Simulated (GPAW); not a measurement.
## How the form of the self-energy moves the gap of CaF2 (Fluorite)

Wanted: the gap of CaF2 (Fluorite) under several approximations, with cost.

Main program and level: GPAW 26.7.0; LDA and many-body steps on it, plane waves.

Most raw output is cut from this account.

## (1) The structure

The structure is cubic, space group Fm-3m (No. 225). The conventional cell has a = 5.462 Å, b = 5.462 Å, c = 5.462 Å, α = 90.00°, β = 90.00°, γ = 90.00°. Nearest to Ca lie 8 F at 2.37 Å. F has 4 Ca at 2.37 Å nearest. Farther neighbours and most contacts between anions are not listed.

Structure file:

```xyz
3
Lattice="0.0000 2.7310 2.7310 2.7310 0.0000 2.7310 2.7310 2.7310 0.0000" Properties=species:S:1:pos:R:3 pbc="T T T"
Ca    0.0000    0.0000    0.0000
F     1.3655    1.3655    1.3655
F     4.0965    4.0965    4.0965
```

The cell and positions come from the Crystallography Open Database and are kept as given unless a step says otherwise.

## (2) Empty states on the mesh, 6×6×6 mesh, 224 bands

This step: GPAW 26.7.0; DFT, LDA, plane waves, PAW.

The sums over transitions need many empty states on a uniform mesh; this step solves for them.

Contents of run.py:

```python
import json
import numpy as np
from gpaw.mpi import world
from gpaw import GPAW

calc = GPAW('gs.gpw').fixed_density(kpts={'size': (6, 6, 6), 'gamma': True},
    parallel={'domain': 1, 'band': 1},
    txt='nscf.txt')
calc.diagonalize_full_hamiltonian(nbands=224)
calc.write('full.gpw', mode='all')
res = {}
kpts = calc.get_ibz_k_points()
res['kpts'] = kpts
res['eigenvalues'] = [calc.get_eigenvalues(kpt=k) for k in range(len(kpts))]
res['n_electrons'] = calc.get_number_of_electrons()

if world.rank == 0:
    with open('result.json', 'w') as f:
        json.dump(res, f, default=lambda x: x.tolist())
```

Started as:

```
$ mpirun -n 8 gpaw python run.py
```

Elapsed: 22 s, on 8 MPI ranks of AMD EPYC 7R43, shared host; peak memory 2.4 GiB; 2.8 min of CPU time.

This step gave:

| Property | Result |
| --- | --- |
| gap | 6.897 eV |
| k of the valence top | 0.5, 0.5, 0 |
| k of the conduction bottom | 0, 0, 0 |
| least direct gap | 7.159 eV |
| k points computed | 16 |
| lowest point of the top converged band, above the valence top | 166.8055 eV |

On this mesh the gap is 6.897 eV.

## (3) G0W0, Godby-Needs plasmon pole

G0W0 replaces the xc potential by the self-energy, built once from these orbitals. Only a window of levels is corrected, while the sums run over the empty bands that the input names.

This step: G0W0 with a vertex from the rALDA kernel on LDA, plane waves, PAW.

Contents of run.py:

```python
import json
import numpy as np
from gpaw.mpi import world
from gpaw.response.g0w0 import G0W0

gw = G0W0('full.gpw',
    filename='gw',
    kpts=[0, 12],
    bands=(10, 14),
    ecut=175,
    nbands=214,
    integrate_gamma='WS',
    ppa=True,
    xc='rALDA',
    fxc_mode=None,
    fxc_modes=['GWP', 'GWS', 'GWG'],
    do_GW_too=True)
gw.calculate()
res = {mode: {k: v for k, v in r.items() if k != 'sigma_eskwn'}
       for mode, r in gw.all_results.items()}

if world.rank == 0:
    with open('result.json', 'w') as f:
        json.dump(res, f, default=lambda x: x.tolist())
```

Started as:

```
$ mpirun -n 8 gpaw python run.py
```

Elapsed: 17 min, on 8 MPI ranks; peak memory 7.4 GiB; 2.3 h of CPU time.

Numbers from this step:

| Item | Value |
| --- | --- |
| gap with the vertex in the polarisability | 10.01 eV |
| gap with the vertex in the self-energy | 10.90 eV |
| gap with the vertex in both | 10.57 eV |
| G0W0 gap on the points computed | 10.38 eV |
| least direct G0W0 gap on the computed points | 10.69 eV |
| Z at the valence top | 0.8025 |
| Z at the conduction bottom | 0.8864 |
| starting gap on the mesh | 6.897 eV |
| k of the valence top | 0.5, 0.5, 0 |
| k of the conduction bottom | 0, 0, 0 |

The gap on the mesh goes from 6.90 eV to 10.38 eV, a correction of +3.48 eV.

## (4) G0W0 with rALDA vertex

run.py, as its differences from that of step 3:

```diff
@@ -9,4 +9,4 @@
     bands=(10, 14),
-    ecut=175,
-    nbands=214,
+    ecut=105,
+    nbands=99,
     integrate_gamma='WS',
@@ -14,5 +14,3 @@
     xc='rALDA',
-    fxc_mode=None,
-    fxc_modes=['GWP', 'GWS', 'GWG'],
-    do_GW_too=True)
+    fxc_mode='GWG')
 gw.calculate()
```

Started as:

```
$ mpirun -n 8 gpaw python run.py
```

The job ended after 3.9 min (8 MPI ranks; peak memory 4.7 GiB).

Numbers from this step:

```yaml
quasiparticle_gap_on_the_points_computed: 10.48 eV
least_direct_quasiparticle_gap_on_the_computed_points: 10.78 eV
z_at_the_valence_top: 0.8078
z_at_the_conduction_bottom: 0.8983
starting_gap_on_the_mesh: 6.897 eV
k_of_the_valence_top: 0.5, 0.5, 0
k_of_the_conduction_bottom: 0, 0, 0
```

Against G0W0 in GPAW (6×6×6 mesh, 214 bands, screening to 175 eV, Godby-Needs plasmon pole), the gap moves by +0.097 eV.

## (5) Side by side

Times are wall times on 8 MPI ranks of AMD EPYC 7R43, shared host, good to a factor of about two.

```tsv
run	mesh	bands	screening cutoff (eV)	DFT gap (eV)	gap on the mesh (eV)	direct (eV)	time
G0W0, Godby-Needs plasmon pole	6×6×6	214	175	6.897	10.381	10.690	17 min
G0W0 with rALDA vertex	6×6×6	99	105	6.897	10.478	10.781	3.9 min
```

## (6) What came out

| Property | Result |
| --- | --- |
| G0W0, Godby-Needs plasmon pole | 10.381 eV |
| G0W0 with rALDA vertex | 10.478 eV |
| known limits | not at the basis limit |

G0W0 with rALDA vertex: +0.097 eV against G0W0, Godby-Needs plasmon pole, at other bands or cutoff, so not like for like. With the rALDA kernel as a vertex the gap is 10.01 eV (in the polarisability), 10.90 eV (in the self-energy) and 10.57 eV (in both), against 10.38 eV without. Bands and cutoff are finite, so the gap is not at the basis limit. The miss can reach some tenths of an eV and take either sign; the mesh is an error of its own. These stock PAW sets were not made for GW. In the G0W0 runs levels were corrected at 2 k points alone, so a gap called «on the mesh» is the least over those, and an edge elsewhere would be missed.

[Paths, hosts, dates, memory and timing lines, banners, echoed tables and standing remarks are left out of the program output.]

[Logs are printed without paths, hosts, clocks, repeated set-up lines and the standing remarks that a program may print on its own settings, such as how far it seeks lower states.]

[Runs of the session that timed out or met a known fault of the program may be left out.]

[Hosts, paths, dates, database ids (printed as entryN), source tags and the programs' standing remarks are cut or masked in the printed files.]
